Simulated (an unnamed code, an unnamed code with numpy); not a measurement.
# Si (3C polytype, cell built by hand): band edges, effective masses and transport, part 2 of 2

Aim: where do the bands of Si (3C polytype, cell built by hand) have their extrema, how heavy are electrons and holes, and what Seebeck coefficient follows?

unnamed code; DFT r2SCAN, scalar-relativistic, plane waves, PAW; PAW set soft_1.

So far. Step 5 (Bands over the whole zone): On this path the gap is indirect, 0.78 eV, with the valence top at Γ and the conduction bottom between Γ and X. The least direct gap is 2.74 eV. Step 8 (Curvature at the band edges): The refined gap is 0.771 eV, 41 meV under the value on the ground-state mesh, which misses an extremum. The valence top is threefold here, which spin–orbit coupling would split.

## 9. Boltzmann transport at constant relaxation time

The bands are interpolated by star functions and summed on a fine mesh. With rigid bands and one relaxation time τ, the Seebeck coefficient is free of τ and the conductivities scale with it.

This step: DFT r2SCAN, scalar-relativistic, plane waves, PAW; PAW set soft_1 (unnamed code with numpy post-processing).

This step gave:

```yaml
hole_density_of_states_mass_at_300_k: 0.903 m_e, all valleys
electron_density_of_states_mass_at_300_k: 1.07 m_e, all valleys; rough where light
gap_used: 0.7713 eV
```

Rigid bands, constant relaxation time; rows that the mesh does not resolve are left out; x, y and z agree. Transport, by row, the first 40 of 48 rows:

```
T (K)  doping (cm^-3, + holes)  mu - E_VBM (eV)  S x (uV/K)  sigma/tau x (1/(Ω m s))  kappa_e/tau x (W/(m K s))  S² sigma/tau x (W/(m K² s))  R_H, B along z (cm³/C)  Lorenz number (1e-8 V²/K²)  conductivity mass (m_e)  minority/majority carriers  mean S with tau ~ 1/DOS (uV/K)
  300                 -1.00e21            1.041       -46.1                  8.15e19                    5.77e14                      1.73e11                -0.00397                        2.36                    0.346                    7.00e-20                             -30
  300                 -3.00e20           0.9071       -78.7                  2.70e19                    1.90e14                      1.67e11                  -0.016                        2.34                    0.313                    4.10e-17                           -34.7
  300                 -1.00e20           0.8325      -132.9                  9.67e18                    6.07e13                      1.71e11                 -0.0527                        2.09                    0.292                    2.20e-15                           -91.3
  300                 -3.00e19            0.782      -220.7                  2.98e18                    1.70e13                      1.45e11                  -0.179                        1.91                    0.284                    5.20e-14                          -178.8
  300                 -1.00e19           0.7478      -310.9                  9.99e17                    5.52e12                      9.66e10                  -0.539                        1.84                    0.282                    5.90e-13                          -267.7
  300                 -3.00e18           0.7146      -413.1                  3.00e17                    1.64e12                      5.13e10                    -1.8                        1.82                    0.281                    7.10e-12                          -369.2
  300                 -1.00e18           0.6857      -507.4                  1.00e17                    5.44e11                      2.58e10                    -5.4                        1.81                    0.281                    6.50e-11                          -463.2
  300                 -1.00e17           0.6259      -705.6                  1.00e16                    5.43e10                       4.99e9                     -54                        1.81                    0.281                     6.60e-9                          -661.3
  300                  1.00e17           0.1388       715.1                  9.36e15                    6.06e10                       4.79e9                    62.2                        2.16                    0.301                     6.60e-9                           622.9
  300                  1.00e18           0.0789       517.1                  9.38e16                    6.05e11                      2.51e10                    6.21                        2.15                      0.3                    6.50e-11                           425.1
  300                  3.00e18           0.0498       423.5                  2.82e17                    1.82e12                      5.06e10                    2.06                        2.14                    0.299                    7.00e-12                           331.7
  300                  1.00e19           0.0161       323.1                  9.52e17                    6.02e12                      9.94e10                   0.609                        2.11                    0.296                    5.70e-13                           232.9
  300                  3.00e19          -0.0187       236.8                  2.92e18                    1.77e13                      1.64e11                   0.197                        2.02                     0.29                    4.90e-14                           154.4
  300                  1.00e20          -0.0669       149.1                  9.88e18                    5.58e13                      2.19e11                  0.0551                        1.88                    0.285                    2.30e-15                           102.7
  300                  3.00e20          -0.1371        73.6                  2.85e19                    1.76e14                      1.54e11                  0.0169                        2.06                    0.297                    5.10e-17                            58.1
  300                  1.00e21          -0.3028        32.5                  8.04e19                    5.86e14                      8.51e10                 0.00464                        2.43                    0.351                    2.50e-20                            14.4
  600                 -1.00e21            1.032       -86.7                  8.11e19                    1.10e15                      6.10e11                -0.00397                        2.25                    0.347                    1.60e-10                           -53.5
  600                 -3.00e20           0.8851      -146.8                  2.62e19                    3.43e14                      5.63e11                 -0.0153                        2.19                    0.323                     9.30e-9                           -88.5
  600                 -1.00e20           0.7966      -220.6                  9.10e18                    1.14e14                      4.43e11                  -0.049                        2.08                     0.31                     1.60e-7                          -159.9
  600                 -3.00e19           0.7218      -316.2                  2.78e18                    3.37e13                      2.78e11                  -0.167                        2.02                    0.304                     2.20e-6                          -255.8
  600                 -1.00e19           0.6613      -408.5                  9.32e17                    1.12e13                      1.55e11                  -0.505                           2                    0.303                     2.10e-5                          -348.2
  600                 -3.00e18           0.5977        -511                  2.80e17                    3.46e12                      7.31e10                   -1.68                        2.06                    0.302                     2.40e-4                          -450.7
  600                 -1.00e18           0.5406      -601.9                  9.38e16                    1.49e12                      3.40e10                   -5.02                        2.65                    0.301                      0.0022                          -541.6
  600                 -1.00e17           0.4301      -551.6                  1.28e16                    2.90e12                       3.90e9                   -26.3                        37.7                        -                        0.16                          -493.1
  600                  1.00e17           0.3343       556.4                  1.29e16                    2.86e12                       4.00e9                    29.6                        36.9                        -                        0.16                             524
  600                  1.00e18           0.2238       602.5                  9.48e16                    1.33e12                      3.44e10                    5.41                        2.34                    0.298                      0.0022                           540.3
  600                  3.00e18           0.1667       511.5                  2.83e17                    2.99e12                      7.41e10                    1.82                        1.76                    0.298                     2.40e-4                           449.3
  600                  1.00e19           0.1031       408.6                  9.44e17                    9.60e12                      1.58e11                   0.543                         1.7                    0.299                     2.10e-5                             348
  600                  3.00e19           0.0426       315.3                  2.83e18                    2.88e13                      2.81e11                    0.18                        1.69                    0.299                     2.20e-6                             259
  600                  1.00e20          -0.0319       215.4                  9.37e18                    9.72e13                      4.35e11                  0.0525                        1.73                    0.301                     1.60e-7                           170.9
  600                  3.00e20          -0.1225       130.4                  2.71e19                    3.09e14                      4.61e11                  0.0167                         1.9                    0.312                     9.00e-9                              99
  600                  1.00e21          -0.2946        65.4                  7.98e19                    1.09e15                      3.42e11                 0.00469                        2.28                    0.353                    9.70e-11                            35.1
  900                 -1.00e21            1.015      -121.8                  8.06e19                    1.57e15                      1.20e12                -0.00391                        2.16                     0.35                     3.20e-7                             -79
  900                 -3.00e20           0.8503      -197.4                  2.54e19                    4.80e14                      9.90e11                 -0.0145                         2.1                    0.333                     8.90e-6                          -135.5
  900                 -1.00e20           0.7409        -280                  8.69e18                    1.62e14                      6.82e11                 -0.0457                        2.07                    0.324                     1.10e-4                          -213.6
  900                 -3.00e19           0.6385      -377.3                  2.64e18                    5.40e13                      3.76e11                  -0.154                        2.27                     0.32                      0.0014                          -309.7
  900                 -1.00e19           0.5515      -455.1                  9.04e17                    3.36e13                      1.87e11                  -0.445                        4.13                    0.316                       0.012                          -386.9
  900                 -3.00e18           0.4655        -431                  3.33e17                    5.30e13                      6.18e10                  -0.971                        17.7                        -                        0.11                          -362.1
  900                 -1.00e18           0.4138      -227.9                  2.20e17                    7.49e13                      1.15e10                  -0.666                        37.7                        -                        0.43                            -167
  900                 -1.00e17           0.3841       -26.2                  2.03e17                    8.07e13                       1.39e8                  0.0594                        44.2                        -                        0.92                            17.5
```

Mean of the diagonal. The Seebeck coefficient by p-type doping:

```
p-type doping (cm^-3)  300 K (μV/K)  600 K (μV/K)  900 K (μV/K)
               1.0e17           715           556          23.5
               1.0e18           517           602           223
               3.0e18           424           512           420
               1.0e19           323           409           439
               3.0e19           237           315           360
               1.0e20           149           215           261
               3.0e20          73.6           130           173
               1.0e21          32.5          65.4            96
```

Table of density of states by energy, zero at the valence-band maximum; read off at these points:

```
energy (eV)  density of states (states/eV/cell)
      -1.50                                1.13
      -1.46                                1.15
      -1.40                                1.08
      -1.30                                1.13
      -1.20                               0.811
      -1.10                               0.732
      -1.00                               0.606
      -0.90                               0.529
      -0.80                               0.458
      -0.70                               0.359
      -0.60                               0.345
      -0.50                               0.321
      -0.40                               0.264
      -0.30                               0.216
      -0.20                               0.164
      -0.10                               0.145
       0.00                               0.008
       0.10                                   0
       0.20                                   0
       0.30                                   0
       0.40                                   0
       0.50                                   0
       0.60                                   0
       0.70                                   0
       0.80                               0.056
       0.90                               0.125
       1.00                                0.27
       1.10                               0.312
       1.20                               0.350
       1.30                               0.458
       1.40                               0.458
       1.50                               0.503
       1.60                               0.584
       1.70                               0.609
       1.80                               0.678
       1.90                               0.802
       2.00                               0.917
       2.10                               0.963
       2.20                                1.02
       2.22                                1.14
```

The hot, lightly doped rows show conduction by both carriers. Its onset is set by the gap, which a semilocal level does not get right.

Settings: bands on 18×18×18 points, 1247 star functions (5 a point), sums on 108×108×108; no shift of the gap.

The thermal density-of-states mass of electrons, 1.1 mₑ, agrees with 1.1 mₑ from the curvature and the valley count.

## 10. What came out

```yaml
gap: 0.771 eV, indirect
valence_band_maximum: Γ
conduction_band_minimum: Γ–X at 0.84
electron_masses_m: 0.191, 0.191, 0.934
electron_valleys: 6
hole_masses_along_100_from_the_top_branch_down_m: 0.252, 0.252, 0.172
hole_masses_along_111_from_the_top_branch_down_m: 0.63, 0.63, 0.0947
seebeck_coefficient_at_300_k_n_type_1e19_cm_minus3_x_y_z: -311, -311, -311 µV/K
seebeck_coefficient_at_300_k_p_type_1e19_cm_minus3_x_y_z: 323, 323, 323 µV/K
```

**Reading.** Si (3C polytype, cell built by hand) has an indirect gap of 0.77 eV at this level, from Γ to Γ–X at 0.84, with conductivity masses of 0.26 mₑ (from the curvature) for electrons and 0.3 mₑ (thermal average) for holes. The conduction valley is strongly anisotropic: its heaviest mass is 4.9 times its lightest. The valence top is 3-fold degenerate, so holes have several branches whose masses depend on direction. At 1e20 cm⁻³ and 300 K the power factor over τ is larger for holes, by a factor of 1.3; equal relaxation times are assumed, which favours heavy bands. At low doping and high temperature, carriers excited across this gap cut the Seebeck coefficient and raise the Lorenz number. Between 1e17 and 1e18 cm⁻³ the Seebeck coefficient of holes falls by 198 µV/K, the (k/e) ln 10 = 198 µV/K a decade of a non-degenerate gas. At 300 K and 1e18 cm⁻³ the holes give a Lorenz number of 2.15e-8 V²/K², against 1.86e-8 for one parabolic band: non-parabolic or further bands raise it, and so does an edge that the interpolation resolves poorly, so the value is rough. Semilocal functionals usually give gaps that are too small, and light masses that are too light along with them. Without spin–orbit coupling the valence top is threefold; the coupling would split off one band and change the heavy-hole masses. The PAW files were made for PBE, whichever functional acts on the valence electrons. The cell was built by hand with ideal stacking and relaxed free-standing, without a substrate.

Comparison with the measured values:

| quantity | measured | r2SCAN |
| --- | --- | --- |
| lattice constant a (Å) | 5.431 | 5.444 (+0.2 %) |
| band gap (least gap) (eV) | 1.12 | 0.77 (-0.35 eV) |

Measured values from pmc:9142567 (2022) and pmc:6179974 (2018).

Verdict: The lattice constant a is off by +0.2 %: good agreement. The band gap is off by -0.35 eV: fair agreement. Local and semilocal functionals usually give gaps below the measured ones. An optical gap can lie under the band gap by the exciton's binding. Zero-point and thermal motion shift the measured gap. The grades are ours: good and fair within 0.7 and 1.5 % for the lattice constant a. Zero-point motion and thermal expansion are not in the computed lattice constants.

Measured cost of this study's runs, whether or not they are used above (unnamed code, r2SCAN, Si, 2 atoms, cutoff 500 eV), all on 4 threads of Intel Xeon at 2.50GHz (Skylake/Cascade Lake), shared host:

| run | k-mesh | dense mesh | runs | wall time |
| --- | --- | --- | --- | --- |
| SCF | 6×6×6 | – | 1 | 1.4 s |
| cell relaxation | 8×8×8 | – | 2 | 3.2 to 5.7 s each |
| SCF, dense-mesh levels and bands, from a saved state | 8×8×8 | 18×18×18 | 1 | 4.7 s |
| SCF and states at listed k-points, from a saved state | 8×8×8 | – | 3 | 2.2 to 3.2 s each |

Each time is that of one step. Some steps read the files of earlier runs, which need not all be listed here.

[Launcher and loader lines and one remark on files are left out of these logs.]

[Logs are printed without paths, hosts, clocks, repeated set-up lines and the standing remarks that a program may print on its own settings, such as how far it seeks lower states.]

[Hosts, paths, dates, database ids (printed as entryN), source tags and the programs' standing remarks are cut or masked in the printed files.]
